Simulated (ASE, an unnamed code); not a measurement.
**What do other settings change for H5C4SN2Cl (Cmcm) (104 atoms)?**

The cell holds 104 atoms: 40 H, 32 C, 8 S, 16 N and 8 Cl. Its edges and angles: a = 8.017 Å, b = 12.911 Å, c = 13.085 Å, α = 90.0°, β = 90.0°, γ = 90.0°. It derives from H5C4SN2Cl (Cmcm), repeated 1×1×2. H5C4SN2Cl, space group Cmcm, structure from the Crystallography Open Database, 1 x 1 x 2 conventional cells; positions as listed; bonds to H set to neutron lengths (C-H 1.089, N-H 1.015, O-H 0.983, B-H 1.19 Å) where the listed ones are shorter.

Geometry: as in the input.

Reference run: Kohn-Sham DFT, PBE+D4, PAW (set soft_2), plane waves (unnamed code), cutoff 420 eV, Γ point, fixed occupations.

| Quantity | Value |
| --- | --- |
| r.m.s. force component | 0.765 eV/Å |
| pressure | 1.863 GPa |
| gap (highest filled to lowest empty level) | 1.924 eV |
| SCF cycles | 9 |
| time | 7 s on 4 threads of Intel Xeon 6975P-C (Granite Rapids), shared host |

Variants, in no order:
A. cutoff 500 eV
B. k-mesh 2×2×2
C. basis.xc_grid = 1
D. cutoff 350 eV
E. charge -1 (smearing 0.025 eV, spin polarised)

Q: Order the variants from the smallest to the largest r.m.s. change of the forces.

C, A, D, B, E.

```csv
variant,"Δ force, r.m.s. (meV/Å)",share of r.m.s. force (%)
C. basis.xc_grid = 1,0.127,0.0166
A. cutoff 500 eV,3.40,0.445
D. cutoff 350 eV,15.1,1.97
B. k-mesh 2×2×2,61.0,7.97
"E. charge -1 (smearing 0.025 eV, spin polarised)",135,17.6
```

[Logs are printed without paths, hosts, clocks, repeated set-up lines and the standing remarks that a program may print on its own settings, such as how far it seeks lower states.]

[Hosts, paths, dates, database ids (printed as entryN), source tags and the programs' standing remarks are cut or masked in the printed files.]
